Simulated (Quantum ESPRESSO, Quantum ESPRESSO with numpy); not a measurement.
## BeSe: |S| of holes against n = N_ionised, fitted and tested on a withheld row

The database entry behind the starting cell differs from later determinations by our own check (about 1.3 % short), so it need not match the best structure at ambient conditions.

System: BeSe, 1 Be and 1 Se in the cell, space group F-43m. Cell as run: a = 3.595, b = 3.595, c = 3.595 Å, angles 60.0, 60.0, 60.0°, 2 atoms. From the study “What limits the mobility in BeSe”.

Method: DFT LDA, scalar-relativistic, plane waves, GBRV ultrasoft pseudopotentials (Quantum ESPRESSO 7.5). Settings shared by all rows: cutoff 45 Ry, fixed occupations. The relaxation-time mobilities include in-scattering, computed again from the inputs after a first pass without it. The continuum model cannot tell whether a carrier traps itself on a few atoms, as holes do in many halides and oxides. Two models stand side by side: the polaron model dresses the carrier and counts polar modes alone, while the relaxation-time model keeps the bare mass and adds acoustic and impurity scattering, so their mobilities need not agree. Hellwarth's formula also reads low where kT is well under the phonon energy, by about 3kT/2ħω. These are closed-form models on parabolic, isotropic bands, good for trends.

Parabolic valleys; elastic rates added, polar scattering with in-scattering (Rode's ladder).

Results; the value marked ? is withheld:

```
n = N_ionised (cm⁻³)  |S| of holes (μV/K)
            1.000e15                 1100
            1.000e16                  905
            1.000e17                    ?
            1.000e18                  539
            1.000e19                  355
            1.000e20                  159
```

Fit the rows given and predict the |S| of holes at n = N_ionised = 1.000e17 cm⁻³.

**Law.** For a non-degenerate semiconductor the Seebeck coefficient moves by (k/e) ln 10 = 198 μV/K for each decade of carriers, a straight line in log10 n. Only rows with |S| over 200 μV/K (a picked bound, near the onset of degeneracy) and past any maximum of |S| are used. In symbols, S = c0 + c1 log10 n, with |S| of holes in μV/K.

**Fit.** Least squares on 4 rows: the means are 17 for log10 n and 724.75 for the value; the sums about the means are Sxx = 10 and Sxy = -1856. So c1 = Sxy/Sxx = -185.6 and c0 = 724.75 − c1 × 17 = 3879.95.

```
n = N_ionised (cm⁻³)  log10 n  computed     fit  computed − fit
            1.000e15       15      1100  1095.9             4.1
            1.000e16       16       905   910.3            -5.3
            1.000e18       18       539   539.2            -0.2
            1.000e19       19       355   353.5             1.5
```

The slope is -186 μV/K a decade, 94 % of the non-degenerate 198.

**Prediction.** At n = N_ionised = 1.000e17 cm⁻³, log10 n = 17, so the law predicts 724.8 μV/K. The computed value is 717 μV/K, 7.8 below the prediction (1.1 % of it). The row lies between fitted rows, so this is an interpolation. The miss is 2.3 times the rms residual of the fit, 3.4.

Wall times in the study that this comes from, which may hold more runs than are used here (LDA, BeSe, 2 atoms, cutoff 45 Ry), on shared hosts:

| program | run | k-mesh | dense mesh | hardware | runs | wall time |
| --- | --- | --- | --- | --- | --- | --- |
| Quantum ESPRESSO's pw.x | SCF | 6×6×6 | – | 4 MPI ranks of Arm Neoverse V2 | 5 | 1.6 to 2.6 s each |
| Quantum ESPRESSO's pw.x | cell relaxation | 8×8×8 | – | 4 MPI ranks of Arm Neoverse V2 | 1 | 8.2 s |
| Quantum ESPRESSO's pw.x | SCF | 8×8×8 | – | 4 MPI ranks of Arm Neoverse V2 | 1 | 2.5 s |
| Quantum ESPRESSO's pw.x | states at fixed density | 22×22×22 | 22×22×22 | 4 MPI ranks of Arm Neoverse V2 | 1 | 26 s |
| Quantum ESPRESSO's pw.x | bands at fixed density | – | – | 4 MPI ranks of Arm Neoverse V2 | 8 | 1.1 to 7.8 s each |
| Quantum ESPRESSO's pw.x | relaxation of atoms | 6×6×6 | – | 4 MPI ranks of Arm Neoverse V2 | 2 | 6.1 to 6.2 s each |
| Quantum ESPRESSO's ph.x | phonons by linear response | 8×8×8 | – | 4 MPI ranks of Arm Neoverse V2 | 1 | 28 s |
| Quantum ESPRESSO's dynmat.x | zone-centre modes, IR and Raman | 8×8×8 | – | 1 thread of Arm Neoverse V2 | 2 | 0.47 to 0.48 s each |

Each time is that of one step. Some steps read the files of earlier runs, which need not all be listed here.

[Launcher and loader lines and one remark on files are left out of these logs.]

[Logs are printed without paths, hosts, clocks, repeated set-up lines and the standing remarks that a program may print on its own settings, such as how far it seeks lower states.]

[Hosts, paths, dates, database ids (printed as entryN), source tags and the programs' standing remarks are cut or masked in the printed files.]
